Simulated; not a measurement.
**A ladder of settings on the unslipped end of a generalised stacking fault on (110) of BePd (80 atoms)**

Aim: see how far forces, energy and pressure of the unslipped end of a generalised stacking fault on (110) of BePd (80 atoms) move when the settings change, and what each change costs. A setting counts as converged where the r.m.s. difference of forces stays under 1 % of the r.m.s. force.

Program: an electronic-structure code. Level of theory: Kohn-Sham DFT, PBE, PAW (set soft_2), plane waves. Results are calculated unless marked as measured.

Most raw output is cut from this account.

### 1. Starting point

The cell holds 80 atoms: 40 Be and 40 Pd. Its edges and angles: a = 5.626 Å, b = 7.956 Å, c = 19.891 Å, α = 90.0°, β = 90.0°, γ = 90.0°. It derives from BePd (CsCl-type). CsCl-type BePd (a = 2.813 Å), cell with z along [110], 2 x 2 x 5 periods; the third cell vector is tilted by 0.000 of [001] and lengthened by 0 Å, so the stacking has no slip; displaced by a Gaussian of 0.01 Å.

Before any run, some limits are plain. The cell is under 6 Å thick along one periodic direction, so every atom has periodic images of itself close by, which move with it. The host structure and its lattice constant were typed by rule, without a check against the phase diagram.

### 2. Plane-wave single point

This run is the reference for what follows, at a cutoff of 420 eV.

input.yaml

```yaml
crystal:
  lattice:
    - [5.626, 0.0, 0.0]
    - [0.0, 7.95637, 0.0]
    - [0.0, 0.0, 19.89091]
  atoms:
    - { symbol: Be, position: [0.00196, 0.00027, 0.99902] }
    - { symbol: Pd, position: [0.25013, 0.99952, 0.09869] }
    - { symbol: Be, position: [0.49895, 0.99772, 0.00056] }
    - { symbol: Pd, position: [0.74942, 0.99882, 0.0999] }
    - { symbol: Be, position: [0.99714, 0.50274, 0.99906] }
    - { symbol: Pd, position: [0.24911, 0.5016, 0.099] }
    - { symbol: Be, position: [0.50149, 0.4996, 0.99955] }
    - { symbol: Pd, position: [0.74995, 0.50184, 0.09976] }
[... 68 atom lines left out ...]
    - { symbol: Be, position: [0.00046, 0.75024, 0.89841] }
    - { symbol: Pd, position: [0.25094, 0.75022, 0.0001] }
    - { symbol: Be, position: [0.50322, 0.75146, 0.89852] }
    - { symbol: Pd, position: [0.74854, 0.74853, 0.99856] }
kpoints:
  mp_grid: { grid: [4, 3, 1] }
hamiltonian:
  xc: pbe
scf:
  occupations: { method: methfessel_paxton, width: 0.15 }
output:
  forces: true
  stress: true
  populations: true
  dos:
    method: { smearing: { sigma: 0.1 } }
    de: 0.1
    projected: { site_lists: { Be: [Be], Pd: [Pd] } }
  eigenvalues: true
  write_density: true
  write_potential: true
  volumetric_format: npy
```

Command:

```sh
dft run input.yaml --threads 4 --pin off --max-ram 8192MiB --backend cpu --events-out ev --progress --plain --runs-dir out
```

Wall time 2 min (4 threads of Intel Xeon Platinum 8488C (Sapphire Rapids), shared host); peak memory 4.9 GiB; 7.8 min of CPU time.

The program notes that it cut back its work space to fit the memory limit.

The run gave:

```yaml
free_energy: -282670.6814 eV
free_energy_per_atom: -3533.3835 eV/atom
scf_cycles: 7
pressure: 2.969 GPa
r_m_s_force_component: 0.0761 eV/Å
longest_force: 0.2838 eV/Å
fermi_energy: 16.94 eV
levels_partly_filled_by_over_2_per_cent: 43
spilling_of_the_projection: 0.05026
```

The r.m.s. force component of 0.076 eV/Å and the pressure of 3.0 GPa set the scale for the differences below.

### 3. Support functions low

With localised support functions most steps grow linearly with size, though the diagonalisation grows faster unless the density matrix is cut; this run measures error and cost at this size. The level low gives here a grid of 30×48×96 points and a radius of 3.51 Å.

This step: Kohn-Sham DFT, PBE, PAW (set soft_2), localised support functions (low).

input.yaml, the sections that differ from step 2:

```yaml
scf:
  occupations: { method: methfessel_paxton, width: 0.15 }
  eigensolver: { kind: { support_functions: { accuracy: low } } }
  mixing: { beta: 0.4 }
  max_iter: 150
output:
  forces: true
  stress: true
# crystal, kpoints, hamiltonian: as in step 2
```

The job ended after 2.5 min (4 threads; peak memory 2.9 GiB; 9.5 min of CPU time).

The program notes that the band table was not solved further than the SCF left it and it switched symmetry off.

Keys that differ from the reference: support_functions.accuracy = "low", scf.max_iter = 150 and scf.mixing.beta = 0.4.

Forces differ from the reference by 0.52 meV/Å r.m.s., 0.68 % of their size, within a tolerance of 1 %; the energy by -1.6 meV/atom and the pressure by +0.024 GPa.

### 4. Cutoff 300 eV

The basis is cut, and this run measures the price in accuracy. It goes from 420 to 300 eV.

This step: Kohn-Sham DFT, PBE, PAW (set soft_2), plane waves.

input.yaml, the sections that differ from step 3:

```yaml
scf:
  occupations: { method: methfessel_paxton, width: 0.15 }
output:
  forces: true
  stress: true
  populations: intrinsic
  dos:
    method: { smearing: { sigma: 0.15 } }
    de: 0.1
    projected: { site_lists: { Be: [Be], Pd: [Pd] } }
  eigenvalues: true
basis:
  ecutwfc: "300 eV"
# crystal, kpoints, hamiltonian: as in step 3
```

Elapsed: 77 s, on 4 threads; peak memory 5 GiB; 5.1 min of CPU time.

The program notes that the cutoff lies under the one recommended for these potentials.

Forces differ from the reference by 2.0 meV/Å r.m.s., 2.6 % of their size, over a tolerance of 1 %; the energy by +101 meV/atom. The setting is coarser than the default on purpose.

### 5. Γ point alone

Dropping to Γ tests how far the cell itself samples the zone.

input.yaml, the sections that differ from step 4:

```yaml
kpoints:
  mp_grid: { grid: [1, 1, 1] }
output:
  forces: true
  stress: true
  populations: true
  dos:
    method: { smearing: { sigma: 0.08 } }
    de: 0.1
    projected: { site_lists: { Be: [Be], Pd: [Pd] } }
  eigenvalues: true
# crystal, hamiltonian, scf: as in step 4
# basis: removed
```

Run time: 9 s. Hardware: 4 threads; peak memory 1.5 GiB.

Forces differ from the reference by 29 meV/Å r.m.s., 39 % of their size, far over a tolerance of 1 %; the energy by +286 meV/atom and the pressure by +3.0 GPa. The setting is coarser than the default on purpose.

### 6. Cutoff 600 eV

The basis is enlarged, to see how much basis error the reference still holds. It goes from 420 to 600 eV.

input.yaml, the sections that differ from step 5:

```yaml
kpoints:
  mp_grid: { grid: [4, 3, 1] }
output:
  forces: true
  stress: true
  populations: true
  dos:
    method: { smearing: { sigma: 0.1 } }
    de: 0.1
    projected: { site_lists: { Be: [Be], Pd: [Pd] } }
  eigenvalues: true
basis:
  ecutwfc: "600 eV"
# crystal, hamiltonian, scf: as in step 5
```

Run time: 3 min. Hardware: 4 threads; peak memory 5.6 GiB; 11 min of CPU time.

Forces differ from the reference by 0.083 meV/Å r.m.s., 0.11 % of their size, well within a tolerance of 1 %; the energy by -1.4 meV/atom. It took 3 min and 6 cycles; the reference's time can't be set against it, since the two runs asked for unlike analyses.

### 7. Support functions medium

The level medium is asked for. Here it resolves to the same grid and radius as in the run with support functions low, so the basis is not new.

This step: Kohn-Sham DFT, PBE, PAW (set soft_2), localised support functions (medium).

input.yaml, the sections that differ from step 6:

```yaml
scf:
  occupations: { method: methfessel_paxton, width: 0.15 }
  eigensolver: { kind: { support_functions: { accuracy: medium } } }
  mixing: { beta: 0.4 }
  max_iter: 150
output:
  forces: true
  stress: true
# crystal, kpoints, hamiltonian: as in step 6
# basis: removed
```

Run time: 2.5 min. Hardware: 4 threads; peak memory 2.9 GiB.

Keys that differ from the reference: support_functions.accuracy = "medium", scf.max_iter = 150 and scf.mixing.beta = 0.4.

Forces differ from the reference by 0.52 meV/Å r.m.s., 0.68 % of their size, within a tolerance of 1 %; the energy by -1.6 meV/atom and the pressure by +0.024 GPa.

### 8. The ladder side by side

Each row is set against the plane-wave reference (Kohn-Sham DFT, PBE, PAW (set soft_2), plane waves; r.m.s. force component 0.0761 eV/Å). Energies are set beside the reference only for runs with its functional, potentials and electron count. The program adds a Pulay correction for the finite basis to its stress, so pressure follows the cutoff otherwise than in a code without one. Times are for 4 threads of Intel Xeon Platinum 8488C (Sapphire Rapids), shared host. The reference's time includes the DOS and grids, which some other runs skip.

| run | Δ force, r.m.s. (meV/Å) | share of r.m.s. force (%) | Δ energy (meV/atom) | Δ pressure (GPa) | cycles | time | host memory (GiB) |
| --- | --- | --- | --- | --- | --- | --- | --- |
| reference | - | - | - | - | 7 | 2 min | 4.9 |
| support functions low | 0.519 | 0.683 | -1.62 | 0.0243 | 14 | 2.5 min | 2.9 |
| cutoff 300 eV | 2.01 | 2.64 | 101 | -0.0195 | 7 | 77 s | 5.0 |
| Γ point alone | 29.3 | 38.5 | 286 | 2.98 | 8 | 9 s | 1.5 |
| cutoff 600 eV | 0.083 | 0.110 | -1.43 | -0.0188 | 6 | 3 min | 5.6 |
| support functions medium | 0.519 | 0.683 | -1.62 | 0.0243 | 14 | 2.5 min | 2.9 |

### 9. What the reference run shows

The comparisons rest on this run, so its electronic structure is set out here.

Length of the force by element:

| element | coordination | atoms | mean length of the force (eV/Å) | spread | least | most |
| --- | --- | --- | --- | --- | --- | --- |
| Be | all | 40 | 0.0835 | 0.0361 | 0.0142 | 0.16 |
| Pd | all | 40 | 0.150 | 0.0635 | 0.0147 | 0.284 |

Density of states as counts of states in windows of 1 eV (from the Fermi level), total and the larger projections:

| from (eV) | to (eV) | total | Pd d | Be s |
| --- | --- | --- | --- | --- |
| -14 | -10 | 0.0 | 0.0 | 0.0 |
| -10 | -9 | 2.6 | 0.0 | 2.4 |
| -9 | -8 | 8.0 | 0.5 | 6.8 |
| -8 | -7 | 14.8 | 3.4 | 9.5 |
| -7 | -6 | 57.8 | 40.5 | 13.4 |
| -6 | -5 | 90.8 | 81.2 | 3.3 |
| -5 | -4 | 76.2 | 69.9 | 2.1 |
| -4 | -3 | 106.5 | 98.1 | 4.4 |
| -3 | -2 | 85.9 | 73.4 | 6.4 |
| -2 | -1 | 23.4 | 13.1 | 4.4 |
| -1 | 0 | 13.9 | 3.8 | 1.2 |
| 0 | 1 | 28.0 | 6.0 | 1.3 |
| 1 | 2 | 20.7 | 2.5 | 1.0 |
| 2 | 3 | 16.5 | 1.1 | 0.4 |
| 3 | 4 | 9.3 | 0.4 | 0.2 |
| 4 | 5 | 7.0 | 0.2 | 0.6 |

The stored curve holds about 480 of the 800 electrons; the rest, give or take the few that broadening carries across the Fermi level, lie in deeper levels below its range.

The levels nearest the highest filled one (over half full), pooled over k-points and spins:

| level less the highest filled one (eV) | occupation |
| --- | --- |
| -0.028 | 1.31 |
| -0.0252 | 1.28 |
| -0.0215 | 1.24 |
| -0.0194 | 1.22 |
| -0.0138 | 1.16 |
| 0 | 1.00 |
| 0.0052 | 0.943 |
| 0.024 | 0.734 |
| 0.0242 | 0.733 |
| 0.0263 | 0.709 |
| 0.0264 | 0.709 |
| 0.0556 | 0.419 |

Electrostatic potential energy in the ca plane at fractional y = 0.000, with atoms of Be and Pd within 0.2 Å of it. With pseudopotentials it is smooth inside the atoms' cores, unlike the true potential.

Ten even steps from '0' (-53 eV) to '9' (18 eV), each cell a mean:
```
36999999974369999999743689999997436999999974
78997568998789875689987899756899878997568998
99973125899999731258999997312589999973125899
99962004899999610048999996200489999962004899
99973125899999731258999997312589999973125899
78987568998789875689977898756899778997568998
36899999974368999999743689999997436899999974
25899999973258999999732589999997325899999973
57998789986579987899865799878998657998789986
89985346999899853469999998534699989985346999
99962014899999620048999996200489999962014899
99962014899999620048999996200489999962004899
89985346999899853369998998534699989985346999
57998789986579987899865799878998657998789986
25899999973258999999732589999997325899999973
```
Columns run along c (16.0 Å, from fractional 0.00 to 0.80 of the cell; values clipped at the 3rd and 97th percentile), rows up along a (5.6 Å). Atoms in or near the plane, at fractional coordinates: Pd at (0.10, 0.25), Be at (0.00, 0.50), Pd at (0.10, 0.75), Be at (0.20, 0.00), Pd at (0.30, 0.25), Be at (0.20, 0.50), Pd at (0.30, 0.75), Be at (0.40, 0.00), Pd at (0.50, 0.25), Be at (0.40, 0.50), Pd at (0.50, 0.75), Be at (0.60, 0.00), Pd at (0.70, 0.25), Be at (0.60, 0.50) and more.

Valence density in the ca plane at fractional y = 0.000, with atoms of Be and Pd within 0.2 Å of it. It is the smooth field of the valence electrons, not physical close to the nuclei.

Values in units of 1e0 e/Å³, 8 rows by 16 columns, each cell a mean:
```
0.2 0.7 1.0 0.2 0.2 0.7 0.9 0.2 0.2 0.7 0.9 0.2 0.2 0.7 1.0 0.2
0.2 5.0 7.1 0.3 0.2 5.2 6.9 0.3 0.2 5.0 7.0 0.3 0.2 5.0 7.2 0.3
0.2 3.7 5.3 0.3 0.2 3.9 5.2 0.3 0.2 3.8 5.4 0.3 0.2 3.7 5.3 0.3
0.2 0.4 0.5 0.2 0.2 0.4 0.5 0.2 0.2 0.4 0.5 0.2 0.2 0.4 0.5 0.2
0.2 0.7 0.9 0.2 0.2 0.7 0.9 0.2 0.2 0.7 0.9 0.2 0.2 0.7 0.9 0.2
0.3 5.3 7.0 0.3 0.2 5.0 7.2 0.3 0.2 5.2 7.1 0.3 0.2 5.2 7.1 0.3
0.2 3.9 5.1 0.3 0.2 3.7 5.4 0.3 0.2 3.7 5.2 0.3 0.2 3.8 5.2 0.3
0.2 0.4 0.5 0.2 0.2 0.4 0.5 0.2 0.2 0.4 0.5 0.2 0.2 0.4 0.5 0.2
```
Columns run along c (16.0 Å, from fractional 0.00 to 0.80 of the cell), rows up along a (5.6 Å). Atoms in or near the plane, at fractional coordinates: Pd at (0.10, 0.25), Be at (0.00, 0.50), Pd at (0.10, 0.75), Be at (0.20, 0.00), Pd at (0.30, 0.25), Be at (0.20, 0.50), Pd at (0.30, 0.75), Be at (0.40, 0.00), Pd at (0.50, 0.25), Be at (0.40, 0.50), Pd at (0.50, 0.75), Be at (0.60, 0.00), Pd at (0.70, 0.25), Be at (0.60, 0.50) and more.

### 10. Distances and neighbours

Bonds and neighbours are counted at the geometry of the runs.

Density 8.61 g/cm³, 11.13 Å³ an atom.

Pair distribution functions g(r), in bins of 0.2 Å:

| r (Å) | total | Be-Be | Be-Pd | Pd-Pd |
| --- | --- | --- | --- | --- |
| 2.30 | 0.02 | 0.00 | 0.04 | 0.00 |
| 2.50 | 5.95 | 0.00 | 11.95 | 0.00 |
| 2.70 | 0.60 | 1.38 | 0.00 | 1.03 |
| 2.90 | 2.75 | 5.35 | 0.00 | 5.65 |
| 3.10 | 0.00 | 0.00 | 0.00 | 0.00 |
| 3.30 | 0.00 | 0.00 | 0.00 | 0.00 |
| 3.50 | 0.00 | 0.00 | 0.00 | 0.00 |
| 3.70 | 0.00 | 0.00 | 0.00 | 0.00 |
| 3.90 | 3.24 | 6.45 | 0.00 | 6.50 |
| 4.10 | 0.12 | 0.27 | 0.00 | 0.22 |
| 4.30 | 0.00 | 0.00 | 0.00 | 0.00 |
| 4.50 | 0.00 | 0.00 | 0.00 | 0.00 |
| 4.70 | 4.87 | 0.00 | 9.77 | 0.00 |
| 4.90 | 1.49 | 2.99 | 0.00 | 2.98 |
| 5.10 | 0.00 | 0.00 | 0.00 | 0.00 |
| 5.30 | 0.00 | 0.00 | 0.00 | 0.00 |
| 5.50 | 0.03 | 0.06 | 0.00 | 0.06 |
| 5.70 | 0.81 | 1.62 | 0.00 | 1.62 |
| 5.90 | 0.00 | 0.00 | 0.00 | 0.00 |
| 6.10 | 2.83 | 0.00 | 5.65 | 0.00 |
| 6.30 | 2.69 | 5.38 | 0.00 | 5.38 |
| 6.50 | 0.00 | 0.00 | 0.00 | 0.00 |
| 6.70 | 0.00 | 0.00 | 0.00 | 0.00 |
| 6.90 | 2.24 | 4.48 | 0.00 | 4.48 |
| 7.10 | 0.00 | 0.00 | 0.00 | 0.00 |
| 7.30 | 2.65 | 0.00 | 5.30 | 0.00 |
| 7.50 | 0.00 | 0.00 | 0.00 | 0.00 |
| 7.70 | 0.00 | 0.00 | 0.00 | 0.00 |

Bonds by pair of elements; cutoffs follow the first minimum of g(r), held within bounds set by covalent radii, and pairs that aren't listed don't count as bonded (cutoffs were set anew for this text, so counts can differ from the run's own analysis):

| pair A-B | cutoff (Å) | bonds | mean length (Å) | spread (Å) | shortest (Å) | B about A | A about B |
| --- | --- | --- | --- | --- | --- | --- | --- |
| Be-Be | 2.98 | 120 | 2.81 | 0.015 | 2.77 | 6 | 6 |
| Be-Pd | 2.72 | 320 | 2.44 | 0.013 | 2.39 | 8 | 8 |
| Pd-Pd | 3.16 | 120 | 2.81 | 0.012 | 2.78 | 6 | 6 |

How many atoms have how many bonded neighbours:

| element | mean | 14 |
| --- | --- | --- |
| Be | 14 | 40 |
| Pd | 14 | 40 |

Counting bonds as in the table, all Be atoms have 14 and all Pd atoms have 14 bonded neighbours.

Local excerpt of 15 atoms (numbers count through the whole input) about Pd64, which bears the longest force; x, y, z are measured from there.

| atom | x | y | z | distance (Å) | bonds | Fx | Fy | Fz (eV/Å) |
| --- | --- | --- | --- | --- | --- | --- | --- | --- |
| Pd64 | 0.00 | 0.00 | 0.00 | 0.00 | 14 | 0.267 | 0.074 | -0.062 |
| Be79 | -1.37 | -1.97 | -0.03 | 2.39 | 14 | -0.127 | -0.081 | 0.054 |
| Be63 | -1.40 | 0.00 | -1.99 | 2.43 | 14 | 0.077 | 0.054 | -0.075 |
| Be75 | -1.38 | 2.00 | -0.01 | 2.43 | 14 | -0.014 | 0.011 | 0.017 |
| Be3 | -1.39 | -0.01 | 2.00 | 2.44 | 14 | 0.025 | 0.109 | -0.106 |
| Be77 | 1.43 | -1.98 | -0.03 | 2.44 | 14 | -0.006 | -0.013 | 0.074 |
| Be1 | 1.44 | 0.01 | 1.97 | 2.44 | 14 | -0.079 | -0.045 | 0.017 |
| Be73 | 1.42 | 2.00 | 0.00 | 2.45 | 14 | 0.045 | 0.000 | -0.042 |
| Be61 | 1.42 | 0.03 | -2.00 | 2.45 | 14 | 0.013 | -0.101 | 0.045 |
| Pd62 | -2.78 | 0.01 | -0.02 | 2.79 | 14 | -0.190 | -0.019 | 0.058 |
| Pd80 | 0.01 | -1.99 | 1.96 | 2.80 | 14 | 0.148 | 0.122 | 0.141 |
| Pd60 | 0.03 | 2.00 | -1.98 | 2.82 | 14 | -0.106 | 0.019 | -0.053 |
| Pd76 | 0.03 | 2.00 | 1.98 | 2.82 | 14 | -0.139 | 0.010 | 0.039 |
| Pd68 | 0.02 | -1.99 | -2.01 | 2.83 | 14 | 0.043 | 0.102 | 0.111 |
| Pd62 | 2.84 | 0.01 | -0.02 | 2.84 | 14 | -0.190 | -0.019 | 0.058 |

The column of bonds counts only the pairs Be-Be within 2.98 Å, Be-Pd within 2.72 Å, Pd-Pd within 3.16 Å; other neighbours, such as metal atoms beside each other in a compound, aren't counted, and periodic images can show an atom twice.

### 11. Results

| Quantity | Value |
| --- | --- |
| free energy per atom | -3533.3835 eV/atom |
| density | 8.611 g/cm³ |
| pressure | 2.969 GPa |
| r.m.s. force component | 0.0761 eV/Å |
| wall time of the 6 DFT runs | 11 min |

Tightening the reference moves its forces by 0.11 % with a cutoff of 600 eV, within the tolerance. No finished run tests a denser k-mesh on its own, so convergence there is open, and in a cell without a clear gap sampling can be the largest error. Of the other numerical variants, support functions low (0.68 %) and support functions medium (0.68 %) stay within 1 % of the reference; cutoff 300 eV (2.6 %) and Γ point alone (39 %) lie over 1 %. At 80 atoms the fastest of the runs at a preset level, support functions medium, takes roughly 1.2 times the time of plane waves (whose run also made extra analyses, so the like-for-like ratio is larger), in 14 SCF cycles against 7. Differences between support functions and plane waves include what basis error the plane-wave run still has.

43 levels are partly filled, by over 2 % (on the run's k-points), as in a metal. Counting bonds as in the table, all Be atoms have 14 and all Pd atoms have 14 bonded neighbours.

What to keep in mind: The stress is far from hydrostatic: its diagonal is 5.1, 2.1, 1.7 GPa, compression counted positive. The pressure of 3.0 GPa says that the cell would expand at this level of theory.

[Logs are printed without paths, hosts, clocks, repeated set-up lines and the standing remarks that a program may print on its own settings, such as how far it seeks lower states.]

[Hosts, paths, dates, database ids (printed as entryN), source tags and the programs' standing remarks are cut or masked in the printed files.]
